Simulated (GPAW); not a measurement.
# Derivative discontinuity of the GLLB-SC gap in zincblende AlN, estimated from a free-electron valence band

## What is wanted

A Kohn-Sham gap is a difference of orbital energies in one fixed potential. The gap that matters for band offsets and injection barriers is the fundamental one, the cost of removing an electron less the energy gained by adding one. The two differ by the derivative discontinuity, the jump of the exchange-correlation potential when an electron is added across the gap. The GLLB-SC potential gives this jump explicitly. This memo estimates its size for zincblende AlN, an indirect-gap crystal and not the ordinary wurtzite form, using only the Kohn-Sham gap and the valence-electron density.

## The model

The derivation uses atomic units. GLLB splits the exchange potential into twice the exchange energy per electron and a response part, which it models as

$$v_{\rm resp}(\mathbf r)=\sum_i K\sqrt{\varepsilon_r-\varepsilon_i}\,\frac{|\psi_i(\mathbf r)|^2}{n(\mathbf r)},$$

summed over filled states, with the reference level $\varepsilon_r$ at the valence top.

The constant $K$ is fixed on the uniform electron gas. There the exchange potential is $-k_F/\pi$ and the exchange energy per electron is $-3k_F/4\pi$, so the response part must be

$$v_{\rm resp}=-\frac{k_F}{\pi}+\frac{3k_F}{2\pi}=\frac{k_F}{2\pi}.$$

All orbital densities are uniform in the gas, and the sum becomes $K$ times an average over the Fermi sphere. With $k=k_F\sin\theta$,

$$\left\langle\sqrt{\varepsilon_F-\varepsilon}\right\rangle=\frac{3}{\sqrt2\,k_F^3}\int_0^{k_F}k^2\sqrt{k_F^2-k^2}\,dk=\frac{3k_F}{\sqrt2}\int_0^{\pi/2}\sin^2\theta\cos^2\theta\,d\theta=\frac{3\pi k_F}{16\sqrt2}.$$

Equating $K$ times this to $k_F/2\pi$ gives $K=8\sqrt2/(3\pi^2)$. Carrying this constant over to a crystal is the first approximation.

An added electron moves $\varepsilon_r$ to the conduction bottom. For a filled level at depth $d_i$ below the valence top, the root changes from $\sqrt{d_i}$ to $\sqrt{E_g^{KS}+d_i}$. With the orbitals held fixed, first-order perturbation theory gives the shift of the lowest empty state $\psi_c$:

$$\Delta_x=\sum_i K\left[\sqrt{E_g^{KS}+d_i}-\sqrt{d_i}\right]w_i,\qquad w_i=\int|\psi_c|^2\,\frac{|\psi_i|^2}{n}\,d^3r.$$

Since $\sum_i|\psi_i|^2=n$ and $\psi_c$ is normalised, the weights add up to one. The bracket is largest at $d=0$, so $\Delta_x$ cannot exceed $K\sqrt{E_g^{KS}}$.

Two further approximations close the estimate. All outer valence states get equal weight, and their depths are spread as in a free-electron band of width $W$. The number of such states below kinetic energy $W-d$ grows as $(W-d)^{3/2}$, so that $g(d)\propto\sqrt{W-d}$, and the slice from $aW$ to $bW$ holds the share $(1-a)^{3/2}-(1-b)^{3/2}$.

## Working

The starting structures of the runs came from the Materials Project.

| quantity | symbol | value | unit | origin |
| --- | --- | --- | --- | --- |
| volume of the cell | $V$ | 20.83 | Å³ | from the cell |
| valence electrons in the cell: 1 Al × 3 + 1 N × 5 | $N$ | 8 | – | counted from the periodic table |
| origin of the cell | $\text{cell}$ | relaxed in the database | – | structure |
| k-point mesh of the calculation | $\mathbf{k}$ | 8×8×8 | – | setting of the run |
| Kohn-Sham gap of the GLLB-SC potential on the mesh | $E_g^{KS}$ | 4.217 | eV | computed [1] |
| gap with LDA along the band path (indirect) | $E_g^0$ | 3.231 | eV | computed [2] |

[1] Computed: GPAW 26.7.0, DFT, GLLB-SC with its derivative discontinuity, plane waves, PAW.

[2] Computed: GPAW 26.7.0, DFT, LDA, plane waves, PAW.

Constants: $\hbar^2/2m_0$ = 3.81 eV Å²; $e^2/4\pi\varepsilon_0$ = 14.4 eV Å; $E_h$ = 27.211 eV.

The valence-electron density is

$$n=\frac NV=\frac{8}{20.83\ \text{Å}^3}=0.3841\ \text{Å}^{-3}.$$

It also sets the free-electron plasma energy, which characterises the density but does not enter $\Delta_x$:

$$\hbar\omega_p=\sqrt{8\pi n\,\frac{e^2}{4\pi\varepsilon_0}\,\frac{\hbar^2}{2m_0}}=\sqrt{9.653\times14.4\times3.81}\ \text{eV}=23.01\ \text{eV}.$$

The constant $K$ multiplies the root of an energy to give an energy, so its conversion takes the root of the Hartree energy:

$$K=\frac{8\sqrt2}{3\pi^2}\sqrt{27.211\ \text{eV}}=1.993\ \text{eV}^{1/2}.$$

With $k_F^3=3\pi^2n$, the band width is

$$W=\frac{\hbar^2}{2m_0}(3\pi^2n)^{2/3}=3.81\times(11.37)^{2/3}\ \text{eV}=19.3\ \text{eV}.$$

The upper bound is

$$\Delta^{\max}=K\sqrt{E_g^{KS}}=1.993\times\sqrt{4.217}\ \text{eV}=4.09\ \text{eV}.$$

For the estimate itself, the band is cut into six slices and the bracket is taken at the middle of each. The products were formed before rounding, so their last digits can differ slightly from those found with the printed factors.

valence band cut into six slices of depth: share of the states, (1 − a)^{3/2} − (1 − b)^{3/2} for a slice from aW to bW, and the jump at its middle (from W and E_g):

| slice (a to b) | depth d (eV) | share | √(E_g + d) − √d | product |
| --- | --- | --- | --- | --- |
| 0 to 0.04 | 0.386 | 0.0594 | 1.52 | 0.0905 |
| 0.04 to 0.12 | 1.54 | 0.115 | 1.16 | 0.133 |
| 0.12 to 0.25 | 3.57 | 0.176 | 0.901 | 0.159 |
| 0.25 to 0.45 | 6.75 | 0.242 | 0.713 | 0.172 |
| 0.45 to 0.7 | 11.1 | 0.244 | 0.582 | 0.142 |
| 0.7 to 1 | 16.4 | 0.164 | 0.491 | 0.0807 |

Adding the last column gives $0.777\ \text{eV}^{1/2}$. The bracket is convex in $d$, and each slice holds more states in its shallower half; both make the midpoint sum low, by roughly one per cent. Then

$$\Delta_x=1.993\times0.777\ \text{eV}=1.55\ \text{eV},$$

$$E_g^{QP}=4.217+1.55=5.767\ \text{eV},\qquad\frac{\Delta_x}{E_g^{KS}}=\frac{1.55}{4.217}=0.368.$$

| step | symbol | value | unit |
| --- | --- | --- | --- |
| valence-electron density | $n$ | 0.3841 | 1/Å³ |
| free-electron plasma energy | $\hbar\omega_p$ | 23.01 | eV |
| constant in eV^(1/2) | $K$ | 1.993 | eV^(1/2) |
| free-electron width of the valence band | $W$ | 19.3 | eV |
| bound | $\Delta^{\max}$ | 4.09 | eV |
| sum of the products | $\sum$ | 0.777 | eV^(1/2) |
| derivative discontinuity | $\Delta_x$ | 1.55 | eV |
| fundamental gap | $E_g^{QP}$ | 5.767 | eV |
| ratio to the Kohn-Sham gap | $\Delta_x/E_g^{KS}$ | 0.368 | – |

| quantity | estimate | reference | unit | estimate less reference |
| --- | --- | --- | --- | --- |
| discontinuity, against the program's value from the true orbitals | 1.55 | 1.79 (a) | eV | −0.240 (−13.4 %) |
| gap, against the program's sum | 5.767 | 6.007 (a) | eV | −0.24 (−4.0 %) |
| gap, beside G₀W₀ on LDA extrapolated in the cutoff (6×6×6 mesh) | 5.767 | 4.941 (b) | eV | +0.826 (+16.7 %) |

(a) Full calculation, as in [1].

(b) Full calculation: GPAW 26.7.0, G0W0 on LDA, plane waves, PAW.

## The answer and its doubt

The estimated discontinuity is 1.55 eV, against 1.79 eV computed by GLLB-SC from the actual orbitals. As a stand-in for that calculation, the estimate is good to about a quarter of an eV. The smaller percentage miss of the total gap is no separate success, because both sums contain the same Kohn-Sham gap.

An error in that gap also passes into the discontinuity. The derivative of each bracket is $1/(2\sqrt{E_g^{KS}+d})$; averaged over the band and multiplied by $K$, it gives about 0.3 eV of discontinuity per eV of gap.

The fundamental gap is much less certain than the discontinuity. The $G_0W_0$ value is 4.941 eV, which is 0.826 eV below the estimate. The starting gaps more than account for this difference: the GLLB-SC Kohn-Sham gap exceeds the LDA gap by 0.986 eV. $G_0W_0$ then adds about 1.7 eV to the LDA gap, slightly more than the estimated discontinuity adds to the GLLB-SC one, which offsets a small part. The LDA gap was taken along the band path and the others on meshes, but the full LDA calculation gives practically the same gap on a mesh, so this mismatch should matter little.

The estimate lies closer to $G_0W_0$ than the full GLLB-SC gap does only because its discontinuity is too small. Nor is $G_0W_0$ on LDA a final reference, as it commonly leaves gaps of such nitrides too small by some tenths of an eV. GLLB-SC, for its part, keeps only the exchange part of the discontinuity, which correlation would reduce.

## What would do better

For the discontinuity, the calculated depths $d_i$ should replace the free-electron spread, followed by the overlap weights $w_i$. For the gap, the $GW$ calculation should be made less dependent on its LDA start.

A decisive measurement would combine direct and inverse photoemission on phase-pure zincblende material. Optical absorption is less direct: the indirect edge is weak and excitons shift the onset. Comparison with experiment also needs the zero-point motion of the lattice, absent here, which in a light-atom nitride can lower the gap by a few tenths of an eV.

## What the miss says about zincblende AlN

The low estimate points to a valence band that is not free-electron-like. Six of the eight valence electrons occupy mainly nitrogen 2p bands, roughly 6 eV wide, while the other two lie much deeper in a nitrogen 2s band. The free-electron spread puts only about 0.4 of the states in those top 6 eV, instead of three quarters.

Moving the missing third of the weight from a depth near 11 eV to one near 3 or 4 eV raises the bracket for those states by about 0.3 eV$^{1/2}$, and hence $\Delta_x$ by about 0.2 eV. This has the sign and nearly the size of the miss. The argument does not prove that the narrow 2p band is the sole cause, because the true weights favour filled states that overlap the conduction bottom, and that effect could act in either direction.

Measured cost of this study's runs, whether or not they are used above (GPAW, AlN, 2 atoms, cutoff 600 eV), all on 8 MPI ranks of Intel Xeon Platinum 8488C (Sapphire Rapids), shared host:

| run | level | k-mesh | bands | screening cutoff | frequencies | wall time |
| --- | --- | --- | --- | --- | --- | --- |
| SCF | LDA | 10×10×10 | – | – | – | 4.3 s |
| bands | LDA | – | – | – | – | 4.2 s |
| states at fixed density | LDA | 6×6×6 | 319 | – | – | 4.5 s |
| G0W0 | LDA | 6×6×6 | 50 | 105 eV | plasmon pole | 14 s |
| G0W0 | LDA | 6×6×6 | 143 | 210 eV | plasmon pole | 46 s |
| SCF | GLLB-SC | 8×8×8 | – | – | – | 5 s |
| G0W0 | LDA | 6×6×6 | – | 350 eV | plasmon pole | 8.9 min |

Each time is that of one step. Some steps read the files of earlier runs, which need not all be listed here.
